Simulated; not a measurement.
## Monolayer In2Te5: surface electronic structure

How far below the vacuum do the levels of monolayer In2Te5 lie, and where along the normal do they sit? Spin–orbit coupling is left out of the bands unless a step names it.

Method: DFT, LDA, plane-wave PAW, default files, scalar-relativistic.

## (1) The structure

The cell holds 14 atoms: 10 Te and 4 In. Its edges and angles: a = 4.348 Å, b = 8.770 Å, c = 14.022 Å, α = 89.8°, β = 89.4°, γ = 75.7°.

As a file:

```cif
data_structure
_symmetry_space_group_name_H-M 'P 1'
_symmetry_Int_Tables_number 1
_cell_length_a 4.3480
_cell_length_b 8.7701
_cell_length_c 14.0220
_cell_angle_alpha 89.828
_cell_angle_beta 89.446
_cell_angle_gamma 75.668
_cell_volume 518.02
loop_
_atom_site_label
_atom_site_type_symbol
_atom_site_fract_x
_atom_site_fract_y
_atom_site_fract_z
_atom_site_occupancy
Te1 Te 0.60160 0.80079 0.89582 1
Te2 Te 0.76757 0.46513 0.62388 1
Te3 Te 0.83404 0.31231 0.91617 1
Te4 Te 0.99473 0.02577 0.14790 1
Te5 Te 0.02040 0.97525 0.64727 1
Te6 Te 0.23209 0.53504 0.12403 1
Te7 Te 0.14680 0.68692 0.41587 1
Te8 Te 0.70938 0.61113 0.26940 1
Te9 Te 0.40148 0.19870 0.39685 1
Te10 Te 0.32594 0.38842 0.76926 1
In11 In 0.00588 0.99372 0.35337 1
In12 In 0.39244 0.23081 0.19146 1
In13 In 0.00107 0.00618 0.85289 1
In14 In 0.62239 0.76984 0.69042 1
```

## (2) The crystal that the slab is cut from

The crystal itself, as given and without relaxation, is the reference for what the surface changes.

input.yaml reads:

```yaml
crystal:
  lattice:
    - [4.3480003671, 0.0, 0.0]
    - [2.1709282202, 8.4971283626, 0.0]
    - [0.1355177722, 0.0088746855, 14.0213090231]
  atoms:
    - { symbol: Te, position: [0.60159631, 0.800794, 0.89582494] }
    - { symbol: Te, position: [0.76757297, 0.46512995, 0.62388034] }
    - { symbol: Te, position: [0.83403745, 0.31230798, 0.91616671] }
    - { symbol: Te, position: [0.99472562, 0.02577094, 0.14789751] }
    - { symbol: Te, position: [0.0204016, 0.97524807, 0.64726791] }
    - { symbol: Te, position: [0.23209411, 0.535043, 0.12403473] }
    - { symbol: Te, position: [0.14679735, 0.68691648, 0.41587213] }
    - { symbol: Te, position: [0.70937547, 0.61113079, 0.26939768] }
    - { symbol: Te, position: [0.40147782, 0.19870127, 0.39684971] }
    - { symbol: Te, position: [0.32594442, 0.38841559, 0.76926068] }
    - { symbol: In, position: [0.00587886, 0.99371954, 0.35337281] }
    - { symbol: In, position: [0.39244012, 0.23080705, 0.19145655] }
    - { symbol: In, position: [0.00107358, 0.00617669, 0.85289376] }
    - { symbol: In, position: [0.6223853, 0.76983865, 0.69042353] }
kpoints:
  mp_grid: { grid: [6, 4, 2] }
scf:
  occupations: { method: fermi_dirac, width: 0.02 }
  n_extra_bands: 26
hamiltonian:
  xc: lda
  pseudopotentials: { kind: paw }
output:
  forces: true
  stress: true
  efg: { contact_densities: true }
  dos:
    projected: true
    de: 0.05
    e_range: [-30, 12]
    nscf_kmesh: { grid: [10, 6, 4] }
```

The run is started by

```sh
> dft run input.yaml --threads 4 --pin off --max-ram 12288MiB --backend cpu --events-out ev --progress --plain --runs-dir out
```

Numbers of over 12 decimals in the logs are rounded to 6 here.

Output:

```text
scf.n_extra_bands = 26 over 106 filled bands (N_el = 212.0): the run solves 132 bands
In, Te: output.efg is read without spin–orbit coupling, which moves field gradients at and beside such atoms by some per cent and up to a factor of two; PAW files take it under magnetization.noncollinear and magnetization.spin_orbit
Engine: dft, aarch64-unknown-linux-gnu
Pseudopotentials: kind: paw
Pseudopotential: Te, paw, valence charge 16, recommended cutoff 420 eV (normal), Te.paw
Pseudopotential: In, paw, valence charge 13, recommended cutoff 420 eV (normal), In.paw
Functional definition: SPW92
  exchange = slater_x
  correlation = pw_c
Crystal: 14 atoms, lattice volume = 518.025 Å³
Basis set: ecut = 420 eV, 10141 PW (Γ)
Bands: 132, of which v1, the nominal top of the filled ones, is band 106 counted from 1 (105 counted from 0)
Symmetry: 1 space group operations
Space group: P1 (ITA 1), of the structure as read, at distance tolerance 8.0e-5 Å
k-points: 28 of 48 (time reversal used)
Non-local potential: Te, projectors of the file, l = 0: 2, l = 1: 2, l = 2: 2, l = 3: 2
Non-local potential: In, projectors of the file, l = 0: 2, l = 1: 2, l = 2: 2, l = 3: 2
PAW form: soft (Blöchl's): semilocal exchange-correlation on the pseudo side does not see the compensation charge
PAW frozen core: Te, regenerated for the run's functional, and the local potential with it (the file was generated under x = pbe(κ = 0.804, μ = 0.219515), c = pbe(β = 0.066725))
PAW frozen core: In, regenerated for the run's functional, and the local potential with it (the file was generated under x = pbe(κ = 0.804, μ = 0.219515), c = pbe(β = 0.066725))
PAW one-centre angular grid: Te, 590 points (default); XC on 64 Gauss nodes
PAW one-centre angular grid: In, 590 points (default); XC on 64 Gauss nodes
Initial density: superposition of atomic densities (neutral atoms: chi_scale 0, normalization atom), corrected by the library's trained network
Initial wavefunctions: pseudopotential atomic-orbital guess
Functional: x = slater, c = lda
SCF iter   1: F=—  HF=-90102.799602 eV  |F-HF|=—  |Δ(HF+E_count)|=         —  Δρ=5.31e-3  dr2=1.19e-1  ethr=1.77e-3  ⟨swp⟩=6.0  Hψ=14395  notcnv=0  defer=186
preconditioner: auto → Resta (q_TF=auto, 2.351 Å⁻¹)  ε∞=3.0  [insulator: Δε(μ)=0.800 eV  Ē_g=12.091 eV  σ=0.020 eV  W_gap=1.00  n_scr=120 (ndim 8)  ℏωp=17.3 eV  f_vac=0.082  D(μ)=0.00/eV (n_scr^D=0)  ε∞_Penn≈3.0]
SCF iter   2: F=—  HF=-90102.758195 eV  |F-HF|=—  |Δ(HF+E_count)|=   4.14e-2  Δρ=2.35e-3  dr2=1.60e-2  ethr=5.62e-5  ⟨swp⟩=3.0  Hψ=6155  notcnv=0  defer=515
SCF iter   3: F=—  HF=-90102.754874 eV  |F-HF|=—  |Δ(HF+E_count)|=   3.32e-3  Δρ=5.35e-4  dr2=1.53e-3  ethr=7.54e-6  ⟨swp⟩=3.0  Hψ=6315  notcnv=0  defer=515
[...]
atom  12  In    -0.00734137    -0.06153526     0.06109898
  atom  13  In    -0.00365162    -0.07092073    -0.05432128
  atom  14  In     0.00719817     0.06268108     0.06717275
  max |Σ_I F_I| component: 1.13e-5 eV/Å
--- Stress (GPa, compression-positive) ---
       -2.268588      -0.001720       0.008781
       -0.001720      -2.160756       0.002015
        0.008781       0.002015      -2.384000
  P = ⅓ Tr σ = -2.2711 GPa (-22.711 kbar)
--- PAW observables at the nuclei: V_zz in 10²¹ V/m², potentials from the cell's mean, atoms counted from 1 ---
  atom   1  Te V_zz =    -7.784387   η = 0.7277   by run symmetry: allowed
            electrostatic potential = -8645.635912 V   contact ρ = 1462970.187116 e/Å³
  atom   2  Te V_zz =   -18.314687   η = 0.5729   by run symmetry: allowed
            electrostatic potential = -8645.572066 V   contact ρ = 1462982.175312 e/Å³
  atom   3  Te V_zz =   -18.548349   η = 0.6584   by run symmetry: allowed
            electrostatic potential = -8645.616676 V   contact ρ = 1462981.958600 e/Å³
  atom   4  Te V_zz =    -7.956475   η = 0.6398   by run symmetry: allowed
            electrostatic potential = -8645.628548 V   contact ρ = 1462969.011269 e/Å³
  atom   5  Te V_zz =    -8.067326   η = 0.6261   by run symmetry: allowed
            electrostatic potential = -8645.626590 V   contact ρ = 1462969.049392 e/Å³
  atom   6  Te V_zz =   -16.123615   η = 0.7044   by run symmetry: allowed
            electrostatic potential = -8645.575000 V   contact ρ = 1462982.128528 e/Å³
  atom   7  Te V_zz =   -16.422085   η = 0.8422   by run symmetry: allowed
            electrostatic potential = -8645.614083 V   contact ρ = 1462981.937101 e/Å³
  atom   8  Te V_zz =   -96.866470   η = 0.0067   by run symmetry: allowed
            electrostatic potential = -8645.292979 V   contact ρ = 1463031.795209 e/Å³
  atom   9  Te V_zz =    -7.726496   η = 0.7204   by run symmetry: allowed
            electrostatic potential = -8645.630447 V   contact ρ = 1462970.291142 e/Å³
  atom  10  Te V_zz =   -96.715717   η = 0.0111   by run symmetry: allowed
            electrostatic potential = -8645.292856 V   contact ρ = 1463031.321476 e/Å³
  atom  11  In V_zz =    -7.826211   η = 0.4256   by run symmetry: allowed
            electrostatic potential = -7935.214742 V   contact ρ = 1128479.877947 e/Å³
  atom  12  In V_zz =    -7.652464   η = 0.3698   by run symmetry: allowed
            electrostatic potential = -7935.193636 V   contact ρ = 1128478.972329 e/Å³
  atom  13  In V_zz =    -7.892550   η = 0.4456   by run symmetry: allowed
            electrostatic potential = -7935.216604 V   contact ρ = 1128479.877593 e/Å³
  atom  14  In V_zz =    -7.661629   η = 0.3719   by run symmetry: allowed
            electrostatic potential = -7935.193226 V   contact ρ = 1128479.061752 e/Å³
--- Band table (eV; the first three rows and the last of 28) ---
  k-point 0: bands = [... 102 lower, 5.6532, 5.7544, 5.8623, 6.0171, 7.1113, 7.2177, 7.4794, 7.6306, ... 22 higher]
  k-point 1: bands = [... 102 lower, 5.6975, 5.7154, 5.9457, 5.9529, 7.1442, 7.1509, 7.6023, 7.6036, ... 22 higher]
  k-point 2: bands = [... 102 lower, 5.7406, 5.8843, 6.0535, 6.0913, 7.1896, 7.4859, 7.4942, 7.8577, ... 22 higher]
  k-point 27: bands = [... 102 lower, 5.2566, 5.2730, 5.7841, 5.8172, 7.6471, 7.6690, 7.9571, 7.9880, ... 22 higher]
[key lines of the parts left out:]
SCF converged after 9 iterations
Free energy (F): -90102.754775 eV
Fermi energy:    6.709153 eV
```

The job ended after 7.8 min (4 threads of Arm Neoverse V1, shared host; peak memory 4.6 GiB).

Reading the cycles: dr2 is the Hartree energy of the density residual (eV), the measure of convergence; HF is the Harris–Foulkes estimate of the energy, which meets the free energy F at convergence.

The run was cut off at the time limit after its SCF cycle had converged; no result of it is taken.

## (3) Relaxation

System of this step: In2Te5. The cell holds 7 atoms: 5 Te and 2 In. Cell: a = 4.348 Å, b = 8.770 Å, c = 19.092 Å, α = 90.0°, β = 90.0°, γ = 75.7°. It derives from In2Te5. How the cell was made: sheets cut from a layered crystal; 1 sheet. Regions: L1, 2 atoms (2 Te); L2, 1 atom (1 In); L3, 1 atom (1 Te); in, 1 atom (1 In); rest, 2 atoms (2 Te). Vacuum lies along c.

The cut or typed positions aren't at rest, and spectra shift with geometry, so the relaxation comes first. A dispersion term is on. Its parameters are those fitted for PBE, a rough choice beside LDA, which binds strongly by itself.

input.yaml reads:

```yaml
crystal:
  lattice:
    - [4.348000367, 0.0, 0.0]
    - [2.17092822, 8.497128363, 0.0]
    - [0.0, 0.0, 19.0919423699]
  atoms:
    - { symbol: Te, position: [0.159542317, 0.687350831, 0.607164119] }
    - { symbol: Te, position: [0.413639819, 0.199115753, 0.593193868] }
    - { symbol: In, position: [0.01670845, 0.994088614, 0.561264008] }
    - { symbol: Te, position: [0.717631528, 0.611412158, 0.499591852] }
    - { symbol: In, position: [0.398307566, 0.231007014, 0.442351124] }
    - { symbol: Te, position: [0.99925814, 0.025925409, 0.41036094] }
    - { symbol: Te, position: [0.235895323, 0.535172546, 0.392835881] }
kpoints:
  mp_grid: { grid: [6, 4, 1] }
scf:
  occupations: { method: fermi_dirac, width: 0.02 }
  n_extra_bands: 8
hamiltonian:
  xc: lda
  pseudopotentials: { kind: paw }
  dispersion: d3bj
output:
  forces: true
  write_potential: true
  volumetric_format: []
relax:
  f_tol: 0.03
  max_steps: 45
```

Output:

```text
Warning: the engine holds no damping parameters fitted to this dispersion correction and functional, so the run takes those fitted to pbe (hamiltonian.dispersion, under Limitations)
[...]
Crystal: 7 atoms, lattice volume = 705.362 Å³
Basis set: ecut = 420 eV, 13773 PW (Γ)
Bands: 61, of which v1, the nominal top of the filled ones, is band 53 counted from 1 (52 counted from 0)
Symmetry: 1 space group operations
[...]
k-points: 14 of 24 (time reversal used)
[...]
SCF iter   1: F=—  HF=-45052.639042 eV  |F-HF|=—  |Δ(HF+E_count)|=         —  Δρ=3.27e-3  dr2=5.98e-2  ethr=1.77e-3  ⟨swp⟩=11.0  Hψ=3860  notcnv=0
[...]
SCF iter   6: F=-45052.623182 eV  HF=-45052.623185 eV  |F-HF|=3.07e-6  |Δ(HF+E_count)|=   7.98e-6  Δρ=3.59e-5  dr2=1.49e-5  ethr=2.12e-8  ⟨swp⟩=10.8  Hψ=7012  notcnv=0
SCF 1 converged in 6 iterations: F = -45052.623182 eV  dr2 = 1.49e-5
[...]
relax step   1: F+E_penalty+E_count = -45052.62318210 eV  Δ(F+E_penalty+E_count) = +0.000e0 eV  max|allowed force component| = 4.851e-1 eV/Å  Δτ_max = 0.0000 Å  (6 SCF iters, dr2 threshold 2.25e-5 eV, accepted)
[...]
iter 1 solved again at ethr=3.98e-5 eV; its pass at ethr=3.10e-3 eV (dr2=4.22e-2 eV) is discarded
[...]
SCF iter   6: F=-45052.616951 eV  HF=-45052.616953 eV  |F-HF|=1.86e-6  |Δ(HF+E_count)|=   9.38e-8  Δρ=2.79e-5  dr2=7.43e-6  ethr=1.39e-8  ⟨swp⟩=11.4  Hψ=7738  notcnv=0
SCF 2 converged in 6 iterations: F = -45052.616951 eV  dr2 = 7.43e-6
[...]
relax step   2: F+E_penalty+E_count = -45052.61695076 eV  Δ(F+E_penalty+E_count) = +6.231e-3 eV  max|allowed force component| = 5.890e-1 eV/Å  Δτ_max = 0.1938 Å  (6 SCF iters, dr2 threshold 1.47e-5 eV, rejected (line search))
SCF iter   1: F=—  HF=-45052.702036 eV  |F-HF|=—  |Δ(HF+E_count)|=         —  Δρ=1.55e-3  dr2=1.46e-2  ethr=1.27e-4  ⟨swp⟩=5.6  Hψ=2138  notcnv=0  defer=45
[...]
SCF iter   8: F=-45052.697302 eV  HF=-45052.697302 eV  |F-HF|=5.52e-9  |Δ(HF+E_count)|=   4.36e-9  Δρ=1.81e-6  dr2=3.19e-8  ethr=9.43e-11  ⟨swp⟩=10.2  Hψ=5932  notcnv=0
SCF 3 converged in 8 iterations: F = -45052.697302 eV  dr2 = 3.19e-8
relax step   3: F+E_penalty+E_count = -45052.69730195 eV  Δ(F+E_penalty+E_count) = -7.412e-2 eV  max|allowed force component| = 8.065e-2 eV/Å  Δτ_max = 0.0940 Å  (8 SCF iters, accepted)
SCF iter   1: F=—  HF=-45052.703314 eV  |F-HF|=—  |Δ(HF+E_count)|=         —  Δρ=8.48e-4  dr2=4.88e-3  ethr=2.19e-5  ⟨swp⟩=4.7  Hψ=2216  notcnv=0  defer=45
[...]
SCF iter   7: F=-45052.701597 eV  HF=-45052.701597 eV  |F-HF|=2.44e-9  |Δ(HF+E_count)|=   1.68e-9  Δρ=1.36e-6  dr2=1.40e-8  ethr=9.43e-11  ⟨swp⟩=10.0  Hψ=5693  notcnv=0
SCF 4 converged in 7 iterations: F = -45052.701597 eV  dr2 = 1.40e-8
relax step   4: F+E_penalty+E_count = -45052.70159723 eV  Δ(F+E_penalty+E_count) = -4.295e-3 eV  max|allowed force component| = 8.295e-3 eV/Å  Δτ_max = 0.0413 Å  (7 SCF iters, accepted)
NSCF: frozen V_eff on 14 k-points
the band table was solved once a step of the walk had ended and its energy, with any forces and stress, was formed, with the checks that follow a solve (4510 applications of the Hamiltonian). They found nothing against the state; the energy, forces and stress were not computed again (output.eigenvalues in the input reference)
WARN: The output density's exchange-correlation potential varies sharply where the density is thin. Do not read a vacuum level from v_tot or v_xc, or from such a field of the output density. On a cell that repeats whose density bears no net charge and no dipole along the vacuum's axis use v_es (v_loc + v_h of the components); under efield.dipole_correction with no amplitude use v_es + v_field, which holds any externa [...]
SCF converged after 7 iterations
Free energy (F): -45052.701597 eV
[...]
Internal energy: -45052.701597 eV  (E = F + TS)
E sigma→0 (E₀):  -45052.701597 eV
Fermi energy:    -0.406623 eV
[...]
--- Forces (eV/Å), atoms counted from 1 ---
  atom   1  Te     0.00189374     0.00034827    -0.00636406
  atom   2  Te    -0.00057345    -0.00680394    -0.00194659
  atom   3  In    -0.00009678     0.00817277     0.00511025
  atom   4  Te    -0.00383929     0.00172857     0.00460894
  atom   5  In    -0.00006573    -0.00829498    -0.00179843
  atom   6  Te    -0.00118648     0.00542949    -0.00153672
  atom   7  Te     0.00386888    -0.00057938     0.00192002
  max |Σ_I F_I| component: 6.58e-6 eV/Å
--- Band table (eV; the first three rows and the last of 14) ---
  k-point 0: bands = [... 49 lower, -1.8377, -1.7138, -1.5872, -1.3286, 0.1673, 0.3668, 0.3716, 1.1277, ... 4 higher]
  k-point 1: bands = [... 49 lower, -1.9308, -1.8476, -1.5164, -1.2107, 0.2001, 0.3241, 0.8796, 1.1221, ... 4 higher]
  k-point 2: bands = [... 49 lower, -2.0075, -1.8361, -1.4693, -0.9737, 0.2518, 0.2676, 1.1184, 1.2768, ... 4 higher]
  k-point 13: bands = [... 49 lower, -2.5939, -2.0656, -1.8167, -1.6932, 0.5543, 1.0391, 1.3751, 1.8959, ... 4 higher]
--- Relaxed structure (4 steps of the walk, 3 accepted, 0 SCFs on fresh bases) ---
  F+E_penalty+E_count = -45052.70159723 eV   max|allowed force component| = 8.295e-3 eV/Å
  atoms:
    - { symbol: Te, position: [0.165083, 0.692565, 0.603118] }
    - { symbol: Te, position: [0.412568, 0.199180, 0.590109] }
    - { symbol: In, position: [0.013433, 0.997217, 0.559237] }
    - { symbol: Te, position: [0.706224, 0.611981, 0.500926] }
    - { symbol: In, position: [0.398708, 0.226812, 0.442707] }
    - { symbol: Te, position: [0.999502, 0.024884, 0.411858] }
    - { symbol: Te, position: [0.245465, 0.531433, 0.398805] }
```

Wall time 53 s (4 threads); peak memory 1.3 GiB; 3.4 min of CPU time.

The steps of the relaxation:

| step | energy less that of the first step (eV) | largest force component (eV/Å) |
| --- | --- | --- |
| 1 | 0.0000 | 0.4851 |
| 2 | 0.0062 | 0.5890 |
| 3 | -0.0741 | 0.0806 |
| 4 | -0.0784 | 0.0083 |

Relaxation step 2 was tried and not accepted.

The atoms that moved most (Å):

| atom | dx | dy | dz | length |
| --- | --- | --- | --- | --- |
| Te7 | 0.033 | -0.032 | 0.114 | 0.123 |
| Te1 | 0.035 | 0.044 | -0.077 | 0.096 |
| Te2 | -0.005 | 0.001 | -0.059 | 0.059 |
| Te4 | -0.048 | 0.005 | 0.025 | 0.055 |
| In3 | -0.007 | 0.027 | -0.039 | 0.048 |
| In5 | -0.007 | -0.036 | 0.007 | 0.037 |
| Te6 | -0.001 | -0.009 | 0.029 | 0.030 |

This step gave:

- free energy: -45052.7016 eV
- Fermi energy: -0.4066 eV
- symmetry operations: 1
- gap on the k-mesh: 1.141 eV
- ionisation potential, upper face: 5.198 eV
- upper vacuum level less the lowest empty level (Kohn–Sham affinity): 4.057 eV
- ionisation potential, lower face: 5.198 eV

The relaxation ends 11 meV an atom lower, with a largest force component of 0.0083 eV/Å.

(Part 1 of 4 ends here.)

[Logs are printed without paths, hosts, clocks, repeated set-up lines and the standing remarks that a program may print on its own settings, such as how far it seeks lower states.]

[Hosts, paths, dates, database ids (printed as entryN), source tags and the programs' standing remarks are cut or masked in the printed files.]

[Maps of the electrostatic potential energy from the program leave out the sawtooth potential of an applied field or a dipole correction, so their vacuum need not be flat; work functions include it.]
